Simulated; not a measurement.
**From the built cell to a ladder of functionals: C6BrNF4 (C2/c)**

Aim: a relaxed structure, and a measure of how much its gap and residual forces hang on the functional.

Method: Kohn-Sham DFT, PBEsol, PAW set soft_1, plane waves; other functionals as single points.

### 1. Set-up

The cell holds 96 atoms: 48 C, 8 Br, 8 N and 32 F. Its edges and angles: a = 13.707 Å, b = 5.597 Å, c = 18.138 Å, α = 90.0°, β = 103.3°, γ = 90.0°. C6BrNF4, space group C2/c, entry of the Crystallography Open Database, 1 x 1 x 1 conventional cells; every coordinate displaced by a Gaussian of 0.02 A.

### 2. Script and output

ASE makes the structure inside the script; the seeds are typed, so the same atoms come back each time. The 1×3×1 mesh puts more points along the shorter directions, so that along the periodic directions points times cell width come to 13.3 Å or more. A smearing of 0.05 eV is typed, for levels that come near the Fermi level; it changes nothing where a wide gap is open. The PAW files are read from a folder beside the script (unnamed code's set soft_1), and the density starts from superposed atoms. These files were made with PBE and serve the other functionals as an approximation. No cutoff is typed, so the potentials' recommended one is used (420 eV, 500 eV under r2SCAN). Relaxations have a force tolerance of 0.05 eV/Å and at most 82 steps, at fixed cell. Other functionals then run as single points, where residual forces and pressure hint at how far their own minimum lies, scaled by the stiffness.

The input, study.py:

```python
import time
import warnings
import numpy as np
from ase.neighborlist import neighbor_list
from ase.spacegroup import crystal
import dft as az

warnings.simplefilter("ignore", az.DeckWarning)
u = crystal(['C', 'C', 'C', 'C', 'C', 'C', 'Br', 'N', 'F', 'F', 'F', 'F'], [[0.09832, 0.9125, 0.09768], [0.00177, 0.9315, 0.10868], [0.97712, 0.1091, 0.15403], [0.0479, 0.2751, 0.18945], [0.14466, 0.2542, 0.17751], [0.16943, 0.0766, 0.13304], [0.13076, 0.67459, 0.03472], [0.02431, 0.4907, 0.22458], [0.93034, 0.7787, 0.07443], [0.8816, 0.1271, 0.16006], [0.21448, 0.4125, 0.21065], [0.26322, 0.066, 0.12305]],
            spacegroup=15, setting=1, cellpar=[13.707, 5.597, 18.138, 90, 103.254, 90])
atoms = u.repeat([1, 1, 1])
atoms.rattle(0.02, seed=50286)
atoms.wrap()
bond_cut = {('C', 'C'): 1.82, ('C', 'F'): 1.62, ('C', 'Br'): 2.33, ('C', 'N'): 1.79, ('N', 'N'): 1.6}  # longest bond (A)
print(atoms.get_chemical_formula(), "-", len(atoms), "atoms; cell", atoms.cell.cellpar().round(3))

def setup(atoms):
    return (
        az.Crystal.from_ase(atoms)
        .calculation()
        .functional("pbesol")
        .pseudopotentials("paw", paw={"folder": "./paw"}, xc_functional="pbe")
        .kpoints(1, 3, 1)
        .occupations("fermi_dirac", width=0.05)
    )

def relaxed(atoms):
    steps = []
    calc = setup(atoms).relax(force_tolerance=0.05, max_steps=82).forces()
    keep = lambda event: steps.append(event["data"]) if event["event"] == "relax_step" and event["data"].get("accepted", True) else None
    try:
        az.Session.from_yaml(calc.to_yaml()).plan(threads=4).execute(on_event=keep)
    except az.NonConvergedError as error:
        print("relaxation stopped at the step limit:", str(error).split(". ")[0])
    final = atoms.copy()
    final.set_cell(steps[-1].get("cell_ang", atoms.cell))
    final.positions = steps[-1]["positions_ang"]
    print(f"{len(steps)} steps, energy change {steps[-1]['lagrangian_ev'] - steps[0]['lagrangian_ev']:+.3f} eV, largest force component {steps[-1]['allowed_force_max_ev_ang']:.3f} eV/A", flush=True)
    return final

def gap_of(report):
    e = np.concatenate(report["eigenvalues_ev"]); f = np.concatenate(report["occupations"])
    f = f / f.max()  # a half-filled level counts on both sides, so the gap is then zero
    return e[f > 0.3].max(), e[f < 0.7].min()

free = atoms.copy()
free.set_constraint()
before = setup(free).forces().band_table().stress().run(threads=4).report
start = time.time()
final = relaxed(atoms)
final.set_constraint()
print(f"relaxation took {time.time() - start:.0f} s; cell now", final.cell.cellpar().round(3))
after = setup(final).forces().band_table().stress().run(threads=4).report
print("              F (eV/atom)  largest force  gap (eV)  P (GPa)")
for name, r in (("as built", before), ("relaxed", after)):
    homo, lumo = gap_of(r)
    print(f"{name:12s} {r['free_energy_ev'] / len(atoms):12.5f} {np.linalg.norm(r['forces_ev_ang'], axis=1).max():14.3f} {max(lumo - homo, 0):9.3f} {np.trace(r['stress_gpa']) / 3:8.2f}")

def bonds(a):
    i, j, d = neighbor_list("ijd", a, bond_cut)
    pair = np.array(["-".join(sorted(p)) for p in zip(np.array(a.symbols)[i], np.array(a.symbols)[j])])
    return {str(p): (int((pair == p).sum() // 2), round(float(d[pair == p].mean()), 3), round(float(d[pair == p].std()), 3)) for p in sorted(set(pair))}

print("bonds as built (count, mean, spread):", bonds(atoms))
print("bonds relaxed:                       ", bonds(final))
print("other functionals on the relaxed geometry")
print("    functional  rms force (eV/A)  gap (eV)  P (GPa)  time (s)")
for xc, vdw in [("lda", None), ("r2scan", None), ("pbe", "d4")]:
    start = time.time()
    try:
        r = setup(final).functional(xc, dispersion=vdw or 'none').forces().band_table().stress().run(threads=4).report
    except az.DftError as error:
        print(xc, 'failed:', str(error)[:110])
        continue
    homo, lumo = gap_of(r)
    print(f"{xc + ('+' + vdw if vdw else ''):>14s} {np.sqrt(np.mean(np.square(r['forces_ev_ang']))):17.3f} {max(lumo - homo, 0):9.3f} {np.trace(r['stress_gpa']) / 3:8.2f} {time.time() - start:9.1f}", flush=True)
```

Started as:

```
$ python study.py
```

The program printed:

```text
C48Br8F32N8 - 96 atoms; cell [ 13.707   5.597  18.138  90.    103.254  90.   ]
6 steps, energy change -2.423 eV, largest force component 0.029 eV/A
relaxation took 188 s; cell now [ 13.707   5.597  18.138  90.    103.254  90.   ]
              F (eV/atom)  largest force  gap (eV)  P (GPa)
as built       -649.24543          4.938     1.625     1.08
relaxed        -649.27066          0.029     1.682     0.74
bonds as built (count, mean, spread): {'Br-C': (8, 1.876, 0.028), 'C-C': (48, 1.386, 0.03), 'C-F': (32, 1.335, 0.03), 'C-N': (8, 1.431, 0.023), 'N-N': (4, 1.271, 0.02)}
bonds relaxed:                        {'Br-C': (8, 1.86, 0.0), 'C-C': (48, 1.394, 0.006), 'C-F': (32, 1.33, 0.001), 'C-N': (8, 1.405, 0.0), 'N-N': (4, 1.251, 0.0)}
other functionals on the relaxed geometry
    functional  rms force (eV/A)  gap (eV)  P (GPa)  time (s)
           lda             0.178     1.613    -2.68      41.8
RunWarning: concurrent solve slots capped 2 → 1: at 2 slots the entry's largest phase would hold 7.81 GiB against the 7.20 GiB of host memory that it is priced against; at 1 slot it would hold 5.68 GiB (results are unchanged, but for whatever memory decides [...]
        r2scan             0.105     1.985    -0.02      94.7
        pbe+d4             0.172     1.728     1.72      44.0
```

Run time: 7.9 min. Hardware: 4 threads of Arm Neoverse V2, shared host; peak memory 4.9 GiB.

### 3. What the run shows

The atoms that moved most (Å):

```
atom      dx      dy      dz  length
 F95  -0.040  -0.023   0.110   0.119
  C8   0.072  -0.079  -0.039   0.114
 F80   0.074   0.062   0.034   0.103
 F79  -0.041   0.022  -0.091   0.103
 F75   0.012  -0.071   0.073   0.102
 F78   0.005   0.041   0.093   0.102
 F93   0.000  -0.069   0.072   0.100
 F87  -0.079  -0.013   0.057   0.099
```

These labels count atoms from 1, where the script counts from 0.

### 4. Outcome

```
energy gained by relaxing              : 25.2 meV/atom
largest force                          : 4.9 → 0.029 eV/Å
gap on the mesh                        : 1.62 → 1.68 eV
pressure                               : 1.08 → 0.74 GPa
residual force on the relaxed geometry : 0.11 eV/Å (r2SCAN) to 0.18 eV/Å (LDA)
gap under the other functionals        : 1.61 eV (LDA) to 1.99 eV (r2SCAN)
pressure under the other functionals   : -2.7 GPa (LDA) to 1.7 GPa (PBE+D4), against 0.7 GPa for the relaxing one
```

In words: Relaxing lowers the energy by 25.2 meV/atom over 6 accepted steps, the start counted, which includes undoing the random displacements of the start. Mean bond lengths within the typed cutoffs (spread in brackets): Br-C 1.876 (0.028) → 1.860 (0.000) Å; C-C 1.386 (0.030) → 1.394 (0.006) Å; C-F 1.335 (0.030) → 1.330 (0.001) Å; C-N 1.431 (0.023) → 1.405 (0.000) Å; N-N 1.271 (0.020) → 1.251 (0.000) Å. Relaxing widens the gap by 0.057 eV. On that geometry LDA leaves the largest residual forces, 0.18 eV/Å r.m.s. against 0.0072 for the functional that relaxed it. The other functionals move the gap by up to 0.30 eV, against 0.057 eV for the relaxation. Part of the relaxation's effect on the gap and on the spread of bonds only undoes the random displacements. Unless the band edges fold onto the sampled k-points, the gap at this level is narrower than the printed one, by up to an eV in wide bands, and a small gap may close. Local and semilocal functionals put gaps too low. The files' partial waves and projectors were made with PBE, which enters the differences between functionals, as does r2SCAN's higher cutoff. Spin–orbit coupling is left out, and it can shift gaps where Br states form a band edge.

[Logs are printed without paths, hosts, clocks, repeated set-up lines and the standing remarks that a program may print on its own settings, such as how far it seeks lower states.]

[Hosts, paths, dates, database ids (printed as entryN), source tags and the programs' standing remarks are cut or masked in the printed files.]

[Scripts of this kind were picked in part by their result: those with far moves, changed bonds, near-zero gaps or large misses at database cells are mostly left out.]
